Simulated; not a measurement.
# YF3 (Pnma): V_F (site 2), q = 0

How does the lattice of YF3 (Pnma) respond to V_F (site 2) at charge 0, and which states lie at the filling edge? The model is a cell of 64 host atoms with 1 F taken out.

Program: an electronic-structure code. Level of theory: plane-wave PAW DFT, PBEsol; relaxation and single points of a defect supercell. Results are calculated unless marked as measured.

**1. Set-up**

The cell holds 63 atoms: 16 Y and 47 F. Cell: a = 9.320 Å, b = 9.320 Å, c = 8.738 Å, α = 90.0°, β = 90.0°, γ = 85.6°. It derives from YF3 (space group Pnma). Nearest the centre at fractional (0.614, 0.449, 0.689): Y36 at 2.28 Å, Y40 at 2.28 Å, Y37 at 2.30 Å, F47 at 2.50 Å, F42 at 2.56 Å, F22 at 2.57 Å, F28 at 2.58 Å, F59 at 2.58 Å.

Structure file:

```xyz
63
Lattice="6.3310 6.8394 0.0000 -6.3310 6.8394 0.0000 0.0000 0.0000 8.7381" Properties=species:S:1:pos:R:3 pbc="T T T"
Y    -2.3368    5.1295    4.1010
Y     3.9943    5.1295    4.1010
Y    -0.8287    1.7098    1.9165
Y    -0.8287    8.5492    1.9165
Y     0.8287    5.1295    2.4525
Y     0.8287   11.9689    2.4525
Y    -3.9943    8.5492    0.2680
Y     2.3368    8.5492    0.2680
F     1.0450    2.9878    1.6515
F     1.0450    9.8272    1.6515
F     2.1205    3.8515    3.8360
F     2.1205   10.6909    3.8360
F    -2.1205    7.2712    0.5330
F     4.2105    7.2712    0.5330
F    -1.0450    6.4075    2.7175
F     5.2860    6.4075    2.7175
F    -3.0192    8.5492    2.5753
F     3.3118    8.5492    2.5753
F    -0.1463    5.1295    0.3908
F    -0.1463   11.9689    0.3908
F     0.1463    1.7098    3.9782
F     0.1463    8.5492    3.9782
F    -3.3118    5.1295    1.7937
F     3.0192    5.1295    1.7937
F    -5.2860    7.2712    1.6515
F     1.0450    7.2712    1.6515
F    -4.2105    6.4075    3.8360
F     2.1205    6.4075    3.8360
F    -2.1205    2.9878    0.5330
F    -2.1205    9.8272    0.5330
F    -1.0450    3.8515    2.7175
F    -1.0450   10.6909    2.7175
Y    -2.3368    5.1295    8.4700
Y     3.9943    5.1295    8.4700
Y    -0.8287    1.7098    6.2855
Y    -0.8287    8.5492    6.2855
Y     0.8287    5.1295    6.8216
Y     0.8287   11.9689    6.8216
Y    -3.9943    8.5492    4.6370
Y     2.3368    8.5492    4.6370
F     1.0450    2.9878    6.0206
F     1.0450    9.8272    6.0206
F     2.1205    3.8515    8.2051
F     2.1205   10.6909    8.2051
F    -2.1205    7.2712    4.9020
F     4.2105    7.2712    4.9020
F    -1.0450    6.4075    7.0865
F     5.2860    6.4075    7.0865
F    -3.0192    8.5492    6.9444
F     3.3118    8.5492    6.9444
F    -0.1463    5.1295    4.7598
F    -0.1463   11.9689    4.7598
F     0.1463    1.7098    8.3472
F     0.1463    8.5492    8.3472
F    -3.3118    5.1295    6.1627
F     3.0192    5.1295    6.1627
F    -5.2860    7.2712    6.0206
F    -4.2105    6.4075    8.2051
F     2.1205    6.4075    8.2051
F    -2.1205    2.9878    4.9020
F    -2.1205    9.8272    4.9020
F    -1.0450    3.8515    7.0865
F    -1.0450   10.6909    7.0865
```

Screening for the image-charge correction: ε∞ = (2.82, 2.74, 2.68), ε0 = (10.04, 9.91, 15.72), computed on the host (DFPT, PBEsol).

The cell's shortest repeat is 8.7 Å.

The run is spin-polarised, with the moment locked to 1 μB.

**2. Relaxation, PBEsol**

The atoms start from small random displacements. Forces are taken at the zone centre alone. The electron count is odd, so at least one spin is unpaired; this run locks the moment at 1 μB.

Contents of q0_M1.relax/input.yaml:

```yaml
crystal:
  lattice:
    - [6.33103599, 6.83936157, 0.0]
    - [-6.33103599, 6.83936157, 0.0]
    - [0.0, 0.0, 4.36903083]
  atoms:
    - { symbol: "Y", position: [0.19045052, 0.55954948, 0.93865484] }
    - { symbol: "Y", position: [0.69045052, 0.05954948, 0.93865484] }
    - { symbol: "Y", position: [0.05954948, 0.19045052, 0.43865484] }
    - { symbol: "Y", position: [0.55954948, 0.69045052, 0.43865484] }
    - { symbol: "Y", position: [0.44045052, 0.30954948, 0.56134516] }
    - { symbol: "Y", position: [0.94045052, 0.80954948, 0.56134516] }
    - { symbol: "Y", position: [0.30954948, 0.94045052, 0.06134516] }
    - { symbol: "Y", position: [0.80954948, 0.44045052, 0.06134516] }
    - { symbol: F, position: [0.30095837, 0.13589914, 0.37800919] }
    - { symbol: F, position: [0.80095837, 0.63589913, 0.37800919] }
    - { symbol: F, position: [0.44904163, 0.11410086, 0.87800919] }
    - { symbol: F, position: [0.94904163, 0.61410087, 0.87800919] }
    - { symbol: F, position: [0.36410086, 0.69904163, 0.12199081] }
    - { symbol: F, position: [0.86410086, 0.19904163, 0.12199081] }
    - { symbol: F, position: [0.38589914, 0.55095837, 0.62199081] }
    - { symbol: F, position: [0.88589914, 0.05095837, 0.62199081] }
    - { symbol: F, position: [0.38655222, 0.86344778, 0.58945129] }
    - { symbol: F, position: [0.88655222, 0.36344778, 0.58945129] }
    - { symbol: F, position: [0.36344778, 0.38655222, 0.08945129] }
    - { symbol: F, position: [0.86344778, 0.88655222, 0.08945129] }
    - { symbol: F, position: [0.13655222, 0.11344778, 0.91054871] }
    - { symbol: F, position: [0.63655222, 0.61344778, 0.91054871] }
    - { symbol: F, position: [0.11344778, 0.63655222, 0.41054871] }
    - { symbol: F, position: [0.61344778, 0.13655222, 0.41054871] }
    - { symbol: F, position: [0.11410086, 0.94904163, 0.37800919] }
    - { symbol: F, position: [0.61410087, 0.44904163, 0.37800919] }
    - { symbol: F, position: [0.13589914, 0.80095837, 0.87800919] }
    - { symbol: F, position: [0.63589913, 0.30095837, 0.87800919] }
    - { symbol: F, position: [0.05095837, 0.38589914, 0.12199081] }
    - { symbol: F, position: [0.55095837, 0.88589914, 0.12199081] }
    - { symbol: F, position: [0.19904163, 0.36410086, 0.62199081] }
    - { symbol: F, position: [0.69904163, 0.86410086, 0.62199081] }
  supercell: [1, 1, 2]
  defects: [{ vacancy: 57 }]
basis:
  ecutwfc: 420
  xc_grid: 2
hamiltonian:
  xc: pbesol
kpoints:
  mp_grid: { grid: [1, 1, 1] }
magnetization:
  spin_polarized: true
  initial_magnetization: 1
  spin_locking: { lock_magnetization: hard }
scf:
  occupations: { method: fixed }
  max_iter: 80
output:
  forces: true
  charged_corrections: { epsilon: [2.82, 2.74, 2.68], static_epsilon: [10.04, 9.91, 15.72] }
relax:
  f_tol: 0.01
  max_steps: 80
  random_displacement: { seed: 5033 }
checkpoint:
  write: "../q0_M1.relax.run"
  compress: false
  write_wavefunctions: true
  write_every: 100000
```

Command:

```bash
> dft run input.yaml --threads 4 --pin off --max-ram 6594MiB --backend cpu --events-out ev --progress --plain --runs-dir out
```

Numbers of over 12 decimals in the logs are rounded to 6 here.

Log:

```text
[... repeated set-up lines and file paths are left out, and long positions are rounded to six places ...]
Engine: dft, x86_64-unknown-linux-gnu
Pseudopotentials: kind: paw
Pseudopotential: Y, paw, valence charge 11, recommended cutoff 420 eV (normal), Y.paw
Pseudopotential: F, paw, valence charge 7, recommended cutoff 420 eV (normal), F.paw
Functional definition: PBEsol
  exchange = pbesol_x
  correlation = pbesol_c
Crystal: 63 atoms, lattice volume = 756.720 Å³
Basis set: ecut = 420 eV, 14795 PW (Γ), exchange–correlation on 128×128×120 points (8 copies of the dense FFT grid, shifted against one another)
Bands: 316, of which v1, the nominal top of the filled ones, is band 253 counted from 1 (252 counted from 0)
Symmetry: 1 space group operations
k-points: 1
Non-local potential: Y, projectors of the file, l = 0: 3, l = 1: 2, l = 2: 2, l = 3: 1
Non-local potential: F, projectors of the file, l = 0: 2, l = 1: 2, l = 2: 1
PAW form: soft (Blöchl's): semilocal exchange-correlation on the pseudo side does not see the compensation charge
PAW frozen core: Y, regenerated for the run's functional, and the local potential with it (the file was generated under x = pbe(κ = 0.804, μ = 0.219515), c = pbe(β = 0.066725))
PAW frozen core: F, regenerated for the run's functional, and the local potential with it (the file was generated under x = pbe(κ = 0.804, μ = 0.219515), c = pbe(β = 0.066725))
PAW one-centre angular grid: Y, 590 points (default); XC on 64 Gauss nodes
PAW one-centre angular grid: F, 110 points (default); XC on 64 Gauss nodes
Initial density: superposition of atomic densities (chi_scale 0.1, normalization cell, long waves kept (reshape's long-wave potential 0.23 eV rms))
Starting moments: Σ|m| = 1 μB on 63 of 63 sites
Initial wavefunctions: pseudopotential atomic-orbital guess
Functional: x = pbesol(κ = 0.804, μ = 0.123457), c = pbesol(β = 0.046)
SCF iter   1: F=—  HF=-98493.365963 eV  |F-HF|=—  |Δ(HF+E_count)|=         —  Δρ=5.52e-2 (↑5.52e-2 ↓5.36e-2)  dr2=8.45e1  dr2_m=7.60e-2  M=1.000 μB ∫|m|=1.063 μB  β_m=0.30  ethr=3.10e-3  ⟨swp⟩=5.0  Hψ=1846  notcnv=0  defer=120
preconditioner: auto → Resta (q_TF=auto, 2.550 Å⁻¹)  ε∞=4.3  [insulator: Δε(μ)=1.810 eV  Ē_g=16.083 eV  n_scr=218 (ndim 8)  ℏωp=29.4 eV  f_vac=0.000  ε∞_Penn≈4.3]
spin=Collinear: Resta preconditioning applied to the charge; magnetization (m = ρ↑ − ρ↓) channel mixes plain (no charge-response kernel on spin).
SCF iter   2: F=—  HF=-98475.379219 eV  |F-HF|=—  |Δ(HF+E_count)|=    1.80e1  Δρ=2.25e-2 (↑2.25e-2 ↓2.17e-2)  dr2=2.04e1  dr2_m=4.39e-2  M=1.000 μB ∫|m|=1.051 μB  β_m=0.40  ethr=3.10e-3  ⟨swp⟩=3.0  Hψ=1028  notcnv=0  defer=120
SCF iter   3: F=—  HF=-98470.205638 eV  |F-HF|=—  |Δ(HF+E_count)|=    5.17e0  Δρ=9.15e-3 (↑9.06e-3 ↓9.15e-3)  dr2=4.36e0  dr2_m=1.10e-2  M=1.000 μB ∫|m|=1.053 μB  β_m=0.62  ethr=3.10e-3  ⟨swp⟩=3.5  Hψ=994  notcnv=0  defer=120
SCF iter   4: F=—  HF=-98469.011833 eV  |F-HF|=—  |Δ(HF+E_count)|=    1.19e0  Δρ=3.05e-3 (↑2.93e-3 ↓3.05e-3)  dr2=2.18e-1  dr2_m=3.06e-4  M=1.000 μB ∫|m|=1.030 μB  β_m=0.80  ethr=8.64e-4  ⟨swp⟩=3.5  Hψ=1199  notcnv=0  defer=122
SCF iter   5: F=—  HF=-98469.062978 eV  |F-HF|=—  |Δ(HF+E_count)|=   5.11e-2  Δρ=2.16e-3 (↑2.16e-3 ↓2.14e-3)  dr2=8.82e-2  dr2_m=2.30e-5  M=1.000 μB ∫|m|=1.023 μB  β_m=0.68  ethr=4.32e-5  ⟨swp⟩=4.0  Hψ=946  notcnv=0  defer=123
SCF iter   6: F=—  HF=-98469.049479 eV  |F-HF|=—  |Δ(HF+E_count)|=   1.35e-2  Δρ=3.93e-4 (↑3.75e-4 ↓3.93e-4)  dr2=4.15e-3  dr2_m=1.48e-5  M=1.000 μB ∫|m|=1.022 μB  β_m=0.84  ethr=1.75e-5  ⟨swp⟩=3.0  Hψ=993  notcnv=0  defer=123
SCF iter   7: F=—  HF=-98469.051142 eV  |F-HF|=—  |Δ(HF+E_count)|=   1.66e-3  Δρ=1.07e-4 (↑1.05e-4 ↓1.07e-4)  dr2=2.79e-4  dr2_m=1.54e-6  M=1.000 μB ∫|m|=1.022 μB  β_m=0.92  ethr=8.21e-7  ⟨swp⟩=3.5  Hψ=904  notcnv=0  defer=123
SCF iter   8: F=—  HF=-98469.052971 eV  |F-HF|=—  |Δ(HF+E_count)|=   1.83e-3  Δρ=7.28e-5 (↑7.28e-5 ↓7.25e-5)  dr2=9.14e-5  dr2_m=2.83e-8  M=1.000 μB ∫|m|=1.022 μB  β_m=0.78  ethr=5.52e-8  ⟨swp⟩=2.0  Hψ=1106  notcnv=0  defer=123
SCF iter   9: F=—  HF=-98469.052958 eV  |F-HF|=—  |Δ(HF+E_count)|=   1.25e-5  Δρ=1.78e-5 (↑1.74e-5 ↓1.78e-5)  dr2=7.63e-6  dr2_m=2.10e-8  M=1.000 μB ∫|m|=1.022 μB  β_m=0.87  ethr=1.81e-8  ⟨swp⟩=2.0  Hψ=986  notcnv=0  defer=123
SCF iter  10: F=-98469.052965 eV  HF=-98469.052965 eV  |F-HF|=2.65e-7  |Δ(HF+E_count)|=   6.30e-6  Δρ=3.26e-6 (↑3.21e-6 ↓3.26e-6)  dr2=3.96e-7  dr2_m=8.36e-10  M=1.000 μB ∫|m|=1.022 μB  ethr=4.95e-10  ⟨swp⟩=3.5  Hψ=1619  notcnv=0
SCF 1 converged in 10 iterations: F = -98469.052965 eV  dr2 = 3.96e-7
  greatest PAW one-centre occupation: 0.993 electrons in one spin orbital (limit 2), on the Y atom at site 34 (counted from 0), in its partial waves of l = 0
relax step   1: F+E_penalty+E_count = -98469.05296506 eV  Δ(F+E_penalty+E_count) = +0.000e0 eV  max|allowed force component| = 1.072e0 eV/Å  Δτ_max = 0.0000 Å  (10 SCF iters, dr2 threshold 2.50e-6 eV, accepted)
[... the SCF cycles and remarks between the steps are left out from here to the last step ...]
relax step   2: F+E_penalty+E_count = -98469.89344588 eV  Δ(F+E_penalty+E_count) = -8.405e-1 eV  max|allowed force component| = 5.191e-1 eV/Å  Δτ_max = 0.1330 Å  (6 SCF iters, dr2 threshold 7.19e-5 eV, accepted)
relax step   3: F+E_penalty+E_count = -98470.18216587 eV  Δ(F+E_penalty+E_count) = -2.887e-1 eV  max|allowed force component| = 9.172e-2 eV/Å  Δτ_max = 0.0969 Å  (5 SCF iters, dr2 threshold 1.68e-5 eV, accepted)
relax step   4: F+E_penalty+E_count = -98470.18811780 eV  Δ(F+E_penalty+E_count) = -5.952e-3 eV  max|allowed force component| = 3.798e-2 eV/Å  Δτ_max = 0.0162 Å  (6 SCF iters, dr2 threshold 5.26e-7 eV, accepted)
SCF iter   1: F=—  HF=-98470.187337 eV  |F-HF|=—  |Δ(HF+E_count)|=         —  Δρ=1.69e-4 (↑1.69e-4 ↓1.64e-4)  dr2=5.16e-4  dr2_m=4.34e-6  M=1.000 μB ∫|m|=1.022 μB  β_m=0.30  ethr=7.14e-7  ⟨swp⟩=4.5  Hψ=1280  notcnv=0  defer=123
SCF iter   2: F=—  HF=-98470.187240 eV  |F-HF|=—  |Δ(HF+E_count)|=   9.66e-5  Δρ=1.15e-4 (↑1.15e-4 ↓1.11e-4)  dr2=2.35e-4  dr2_m=2.11e-6  M=1.000 μB ∫|m|=1.022 μB  β_m=0.60  ethr=1.02e-7  ⟨swp⟩=1.0  Hψ=676  notcnv=0  defer=119
SCF iter   3: F=—  HF=-98470.187175 eV  |F-HF|=—  |Δ(HF+E_count)|=   6.54e-5  Δρ=1.50e-5 (↑1.50e-5 ↓1.48e-5)  dr2=4.13e-6  dr2_m=2.07e-8  M=1.000 μB ∫|m|=1.022 μB  β_m=0.69  ethr=4.66e-8  ⟨swp⟩=2.0  Hψ=937  notcnv=0  defer=118
SCF iter   4: F=—  HF=-98470.188647 eV  |F-HF|=—  |Δ(HF+E_count)|=   1.47e-3  Δρ=7.23e-6 (↑7.23e-6 ↓7.16e-6)  dr2=9.94e-7  dr2_m=2.34e-9  M=1.000 μB ∫|m|=1.022 μB  β_m=0.66  ethr=8.17e-10  ⟨swp⟩=2.5  Hψ=993  notcnv=0  defer=118
iter 5 did not close the SCF: its close was put off for a magnetic moment that had not settled (scf_convergence_deferred on its scf_iter line)
SCF iter   5: F=-98470.188647 eV  HF=-98470.188647 eV  |F-HF|=5.53e-10  |Δ(HF+E_count)|=   1.81e-7  Δρ=1.53e-6 (↑1.47e-6 ↓1.53e-6)  dr2=4.72e-8  dr2_m=5.59e-10  M=1.000 μB ∫|m|=1.022 μB  β_m=0.82  ethr=1.98e-11  ⟨swp⟩=2.5  Hψ=2074  notcnv=0
SCF iter   6: F=-98470.188647 eV  HF=-98470.188647 eV  |F-HF|=2.62e-10  |Δ(HF+E_count)|=   9.20e-9  Δρ=5.00e-7 (↑4.86e-7 ↓5.00e-7)  dr2=4.58e-9  dr2_m=2.85e-11  M=1.000 μB ∫|m|=1.022 μB  ethr=9.34e-12  ⟨swp⟩=1.0  Hψ=1432  notcnv=0
SCF 5 converged in 6 iterations: F = -98470.188647 eV  dr2 = 4.58e-9
relax step   5: F+E_penalty+E_count = -98470.18864728 eV  Δ(F+E_penalty+E_count) = -5.295e-4 eV  max|allowed force component| = 4.270e-3 eV/Å  Δτ_max = 0.0040 Å  (6 SCF iters, accepted)
NSCF: frozen V_eff on 1 k-points
the band table was solved once a step of the walk had ended and its energy, with any forces and stress, was formed, with the checks that follow a solve (2669 applications of the Hamiltonian). They found nothing against the state; [...]
SCF converged after 6 iterations
Stability checked in part: among states of this total moment the steps that led to this state did not find it unstable. No probe was made; neither looks for a lower state of another moment (fixed_total_moment; see scf.lower_state_search)
Magnetization: 1.0000 μB (253.0000 up, 252.0000 down)
Absolute magnetization: 1.0239 μB (∫|ρ↑−ρ↓|, with the PAW one-centre terms)
Spin contamination: 0.0009 ħ² per cell (⟨S²⟩ above its minimum at these occupations)
Per-site moments (μB) at R_I (Å): [(0.000435459, 0.941459), (0.000608313, 0.939228), (0.000104552, 0.941087), [... 60 left out ...]
Free energy (F): -98470.188647 eV
Harris-Foulkes:  -98470.188647 eV  (|F-HF|=2.62e-10)
Internal energy: -98470.188647 eV  (E = F + TS)
E sigma→0 (E₀):  -98470.188647 eV
Fermi energy:    10.908681 (↑ 10.908681, ↓ 5.445114) eV
--- Per-component energies (eV) ---
  E_band       = -2588.089088
  E_kinetic    = 14592.477364
  E_local      = -32670.843691  (includes V_loc(G=0)·N_el)
  E_nonlocal   = 4282.414486
  E_hartree    = 11576.935985
  E_xc         = -6472.467611
  E_vxc        = -7976.628940  (∫ρ·V_xc dr)
  E_paw        = -53479.169310  (= ΣΔE_a)
  E_vpaw       = -3969.477565  (= ΣTr[D̂ρ^β])
  E_aug_tail   = 0.096271  (compensation charges beyond the density's cutoff)
  E_ewald      = -36304.007309
  E_core_change = 4.375168  (= ΣΔE_core)
  E_smearing   = -0.000000  (= −TS)
  E_closure    = -0.000000  (closes the sum)
  Σ components = -98470.188647   (vs F -98470.188647, Δ=0.00e0)
--- Forces (eV/Å), atoms counted from 1 ---
  atom   1  Y      0.00066094     0.00224522    -0.00157852
  atom   2  Y      0.00071280    -0.00180584    -0.00077855
  [... 19 atoms left out ...]
  atom  22  F      0.00119953    -0.00213669     0.00180905
  [... 5 atoms left out ...]
  atom  28  F     -0.00085939    -0.00072886     0.00339777
  [... 7 atoms left out ...]
  atom  36  Y      0.00082648     0.00116094     0.00025453
  atom  37  Y     -0.00086004     0.00241809    -0.00058302
  [... 2 atoms left out ...]
  atom  40  Y     -0.00169436     0.00090486    -0.00426957
  [... 1 atom left out ...]
  atom  42  F      0.00033706    -0.00239696     0.00079351
  [... 4 atoms left out ...]
  atom  47  F      0.00276165     0.00183322    -0.00241490
  [... 2 atoms left out ...]
  atom  50  F     -0.00180548    -0.00001824    -0.00092806
  atom  51  F      0.00106578     0.00032253    -0.00110769
  [... 7 atoms left out ...]
  atom  59  F     -0.00157544     0.00140490    -0.00078315
  [... 4 atoms left out ...]
  max |Σ_I F_I| component: 7.12e-6 eV/Å
--- Band table (eV) ---
  k-point 0 ↑: bands = ["-33.1046", "-33.0932", "-33.0835", "-33.0751", [... 308 left out ...] "15.3871", "15.3932", "15.4320", "15.4491"]
  k-point 0 ↓: bands = ["-33.1031", "-33.0916", "-33.0826", "-33.0744", [... 308 left out ...] "15.4065", "15.4231", "15.4487", "15.4736"]
--- Relaxed structure (5 steps of the walk, 5 accepted, 0 SCFs on fresh bases) ---
  F+E_penalty+E_count = -98470.18864728 eV   max|allowed force component| = 4.270e-3 eV/Å
  atoms:
    - { symbol: Y, position: [0.190231, 0.559219, 0.468134] }
    - { symbol: Y, position: [0.690578, 0.059181, 0.468120] }
    [... 19 atoms left out ...]
    - { symbol: F, position: [0.633709, 0.609902, 0.458973] }
    [... 5 atoms left out ...]
    - { symbol: F, position: [0.633675, 0.302808, 0.444585] }
    [... 7 atoms left out ...]
    - { symbol: Y, position: [0.560272, 0.689855, 0.717605] }
    - { symbol: Y, position: [0.440351, 0.307816, 0.778547] }
    [... 2 atoms left out ...]
    - { symbol: Y, position: [0.810082, 0.439338, 0.531386] }
    [... 1 atom left out ...]
    - { symbol: F, position: [0.800130, 0.633060, 0.689362] }
    [... 4 atoms left out ...]
    - { symbol: F, position: [0.392202, 0.546773, 0.807813] }
    [... 2 atoms left out ...]
    - { symbol: F, position: [0.885116, 0.363187, 0.791298] }
    - { symbol: F, position: [0.364736, 0.386635, 0.543270] }
    [... 7 atoms left out ...]
    - { symbol: F, position: [0.636424, 0.303019, 0.932689] }
    [... 4 atoms left out ...]
```

Wall time 34 s (4 threads of Intel Xeon Platinum 8375C at 2.90GHz (Ice Lake), shared host); peak memory 1.7 GiB; 2.1 min of CPU time.

The steps of the relaxation:

```csv
step,energy less that of the first step (eV),largest force component (eV/Å)
1,0.0000,1.0722
2,-0.8405,0.5191
3,-1.1292,0.0917
4,-1.1352,0.0380
5,-1.1357,0.0043
```

The atoms that moved most (Å, from the sites as typed, ahead of the random displacement, the mean shift of all atoms taken out):

```csv
atom,dx,dy,dz,length
F47,0.062,0.018,-0.018,0.067
F28,-0.030,0.001,0.058,0.066
F22,0.000,-0.040,0.042,0.058
F59,-0.014,0.021,-0.045,0.052
F42,0.008,-0.022,0.013,0.026
F24,-0.007,0.023,0.008,0.026
F50,-0.012,-0.008,-0.020,0.025
F49,-0.017,-0.009,-0.002,0.019
```

The largest force component ends at 0.0043 eV/Å, within the tolerance of 0.01 eV/Å. The energy fell by 1.14 eV, counted from the randomly displaced start.

Neighbours of the ideal centre at the end:

```csv
atom,distance (Å)
Y36,2.275
Y40,2.284
Y37,2.301
F47,2.428
F22,2.523
F59,2.527
F42,2.531
F28,2.533
```

(Part 1 of 2 ends here.)

[Logs are printed without paths, hosts, clocks, repeated set-up lines and the standing remarks that a program may print on its own settings, such as how far it seeks lower states.]

[Hosts, paths, dates, database ids (printed as entryN), source tags and the programs' standing remarks are cut or masked in the printed files.]

[A defect's name tells the site on which it was built; relaxed atoms can leave that site.]

[For some hosts the program warned that the k-mesh of the response run may be too coarse for force constants and the static dielectric constant; such warnings are not shown here.]
